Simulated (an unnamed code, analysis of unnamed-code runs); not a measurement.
# Substitutional P in diamond: charge-transition level against experiment, part 2 of 2

How near does this set-up come to the measured charge-transition level? Subject: substitutional P in diamond. Set-up: LDA, 64-site cell, LDA lattice, 420 eV, k: the single point 1/4 1/4 1/4 then 2x2x2 shifted 0.5 0.5 0.5. The model is a cell of 64 host atoms with 1 C taken out and 1 P put in. The level is the Fermi energy at which two charge states have equal formation energy, after a correction for the images of the charge. A local or semilocal functional is the cheapest first rung.

unnamed code; LDA, 64-site cell, LDA lattice, 420 eV, k: the single point 1/4 1/4 1/4 then 2x2x2 shifted 0.5 0.5 0.5.

So far: The starting structure; Relaxation, charge +1.

## Step 3: Single point, charge +1

The relaxed structure is kept, and the final numbers are taken at the final level and k-points.

This step: plane-wave PAW DFT, LDA; single point of a defect supercell.

Contents of point0/input.yaml:

```yaml
crystal:
  lattice:
    - [7.06346963, 0.0, 0.0]
    - [0.0, 7.06346963, 0.0]
    - [0.0, 0.0, 7.06346963]
  atoms:
    - { symbol: C, position: [-0.002264711, -0.001810197, 0.248896499] }
    - { symbol: C, position: [-0.002263219, 0.249844376, -0.002760317] }
[... 1 atom line left out ...]
    - { symbol: C, position: [0.236912129, 0.237368109, 0.236421725] }
    - { symbol: C, position: [0.120829334, 0.121288433, 0.373953371] }
[... 2 atom lines left out ...]
    - { symbol: P, position: [0.37472186, 0.375173795, 0.374229275] }
[... 5 atom lines left out ...]
    - { symbol: C, position: [0.120930724, 0.375706955, 0.628432754] }
    - { symbol: C, position: [0.37525071, 0.121386543, 0.628435017] }
[... 11 atom lines left out ...]
    - { symbol: C, position: [0.237390476, 0.512654547, 0.511713067] }
[... 3 atom lines left out ...]
    - { symbol: C, position: [0.374898662, 0.629397602, 0.628456141] }
[... 5 atom lines left out ...]
    - { symbol: C, position: [0.628923786, 0.121388458, 0.37475634] }
[... 4 atom lines left out ...]
    - { symbol: C, position: [0.512203382, 0.237842943, 0.511711099] }
[... 3 atom lines left out ...]
    - { symbol: C, position: [0.628941782, 0.375353489, 0.628449481] }
[... 2 atom lines left out ...]
    - { symbol: C, position: [0.512202309, 0.512658729, 0.236900047] }
[... 3 atom lines left out ...]
    - { symbol: C, position: [0.628941682, 0.629398011, 0.374408895] }
[... 10 atom lines left out ...]
    - { symbol: C, position: [0.874936888, 0.875389743, 0.874443022] }
  host:
    repeats: [2, 2, 2]
    atoms:
      - { symbol: C, position: [0.0, 0.0, 0.5] }
      - { symbol: C, position: [0.0, 0.5, 0.0] }
      # ... 6 more atoms of the perfect host
total_charge: 1
basis:
  ecutwfc: 420
  xc_grid: 2
hamiltonian:
  xc: lda
kpoints:
  mp_grid: { grid: [2, 2, 2], shift: [0.5, 0.5, 0.5] }
scf:
  occupations: { method: fermi_dirac, width: 0.01 }
  max_iter: 120
output:
  forces: true
  charged_corrections:
    epsilon: 5.77
    static_epsilon: 5.77
    defect_position: [0.375, 0.375, 0.375]
  eigenvalues: true
checkpoint:
  write: "../point0.run"
  compress: false
  write_wavefunctions: true
  write_every: 100000
```

Command:

```console
> dft run input.yaml --threads 2 --pin off --max-ram 3768MiB --backend cpu --events-out ev --progress --plain --runs-dir out
```

Numbers of over 12 decimals in the logs are rounded to 6 here.

The log of the run:

```text
[...]
Warning: the atoms were moved onto the symmetric positions of the space group found under crystal.symmetry.tolerance 1.0e-5 (fractional; [...]
[...]
Crystal: 64 atoms, lattice volume = 352.415 Å³
Basis set: ecut = 420 eV, 6931 PW (Γ), exchange–correlation on 96×96×96 points (8 copies of the dense FFT grid, shifted against one another)
Bands: 192, of which v1, the nominal top of the filled ones, is band 128 counted from 1 (127 counted from 0)
Symmetry: 6 space group operations
[...]
k-points: 2 of 8 (time reversal used)
[...]
SCF iter   1: F=—  HF=-16045.936264 eV  |F-HF|=—  |Δ(HF+E_count)|=         —  Δρ=9.31e-3  dr2=4.12e-1  ethr=1.77e-3  ⟨swp⟩=6.0  Hψ=1734  notcnv=0  defer=41
[...]
SCF iter   7: F=-16045.798583 eV  HF=-16045.798583 eV  |F-HF|=1.59e-8  |Δ(HF+E_count)|=   1.08e-7  Δρ=3.40e-6  dr2=3.21e-8  ethr=3.91e-11  ⟨swp⟩=12.5  Hψ=2114  notcnv=0
[...]
[... 1 atom left out ...]
  atom   4  C      0.13288503     0.13288503     0.13288503
  [... 3 atoms left out ...]
  atom   8  P     -0.06257144    -0.06257144    -0.06257144
  [... 5 atoms left out ...]
  atom  14  C     -0.05154285    -0.07740708    -0.07204448
  atom  15  C     -0.07740708    -0.05154285    -0.07204448
  [... 11 atoms left out ...]
  atom  27  C      0.00862795     0.06752468     0.06752468
  [... 3 atoms left out ...]
  atom  31  C     -0.11841960    -0.05396993    -0.05396993
  [... 5 atoms left out ...]
  atom  37  C     -0.07204448    -0.05154285    -0.07740708
  [... 4 atoms left out ...]
  atom  42  C      0.06752468     0.00862795     0.06752468
  [... 3 atoms left out ...]
  atom  46  C     -0.05396993    -0.11841960    -0.05396993
  [... 2 atoms left out ...]
  atom  49  C      0.06752468     0.06752468     0.00862795
  [... 15 atoms left out ...]
  max |Σ_I F_I| component: 1.91e-6 eV/Å
--- Charged-cell corrections in eV (Makov–Payne, q = +1.000 e, ε = 5.770) ---
[...]
E_corr1          = +0.501225  (monopole, q²α_M/2εL)
[...]
--- Band table (eV) ---
[...]
[key lines of the parts left out:]
SCF converged after 7 iterations
Free energy (F): -16045.798583 eV
Fermi energy:    15.799697 eV
```

It took 8.5 s on 2 threads of Intel Xeon Platinum 8488C (Sapphire Rapids), shared host; peak memory 0.94 GiB; 17 s of CPU time.

Reading the cycles: dr2 is the Hartree energy of the density residual (eV), the measure of convergence; HF is the Harris–Foulkes estimate of the energy, which meets the free energy F at convergence.

Read from the output:

- free energy: -16045.7986 eV

The series, run alike:

| run | outcome | energy less the first (eV) | moment (μB) | time |
| --- | --- | --- | --- | --- |
| single point, charge +1 | converged | 0.0000 | 0.00 | 8.5 s |
| single point, charge 0 | converged | 18.3554 | 1.00 | 31 s |

## Step 4: Charge-transition levels

A charged cell feels its images and has its own zero of potential; this step corrects both and places the level between the host's band edges.

This step: place-levels on LDA runs: charge-transition levels with image-charge correction and potential alignment at the atomic sites.

Contents of levels.yaml:

```yaml
host:
  run: host.point.run
states: [point0.run, point1.run]
geometry_from:
  point0.run: relax0.run
  point1.run: relax1.run
  host.point.run: host.relax.run
```

Command:

```console
> dft place-levels levels.yaml -- --threads 2 --pin off --max-ram 3768MiB
```

The log of the run:

```text
(+1/0) 3.955 eV above the valence edge, 0.162 eV under the conduction edge
  edges by lda, gap 4.117 eV; the host is sampled to repeats of 19.98 Å
  the defect's cells are sampled to repeats of 19.98 Å, like sampling
  charge +1: -16045.0540 eV with its correction of +0.745 eV, at epsilon 5.77, aligned at sites: +0.2434 eV, mean over 35 atomic sites at or beyond 3.53 Å from the host's site at [0.3751, 0.3751, 0.3751] by the defect at [0.3750, 0.3750, 0.3750], with [...]
  charge 0: +0.000 eV for its dipole among its images, +0.000 omitted
  states[1] (point1.run): levels filled in part (TS 0.002 eV): its energy is of no whole electron's
  of states[0] (point0.run): how wide its charge is, is not read beside other atoms or cores, and a band state would take no correction. [...]
```

Elapsed: 0.16 s, on 2 threads.

Numbers from this step:

* gap: 4.117 eV

## Step 5: Summary of results

```
static dielectric constant used                   : 5.8
band gap of the host                              : 4.12 eV
(plus 1/0) level below the conduction-band bottom : 0.16 eV
time of the whole chain                           : 2.6 min on 2 threads
```

**Reading.** (+1/0) level below the conduction-band bottom: computed 0.16 eV, measured 0.6 eV and 0.62 eV; 0.44 eV shallower than the nearest measurement. The level is counted in a gap of 4.12 eV, and the correction is screened by a dielectric constant of 5.8 from a linear-response run on the host (LDA). The bound state has a long tail, so in cells of 64 to 216 sites the impurity band still disperses by tenths of an eV and the level moves with cell and k-points. Levels hang on the band edges, which semilocal functionals place too close together. Limits: the periodic copies of the defect are only 7.1 Å apart.

[Logs are printed without paths, hosts, clocks, repeated set-up lines and the standing remarks that a program may print on its own settings, such as how far it seeks lower states.]

[Hosts, paths, dates, database ids (printed as entryN), source tags and the programs' standing remarks are cut or masked in the printed files.]

[For some hosts the program warned that the k-mesh of the response run may be too coarse for force constants and the static dielectric constant; such warnings are not shown here.]
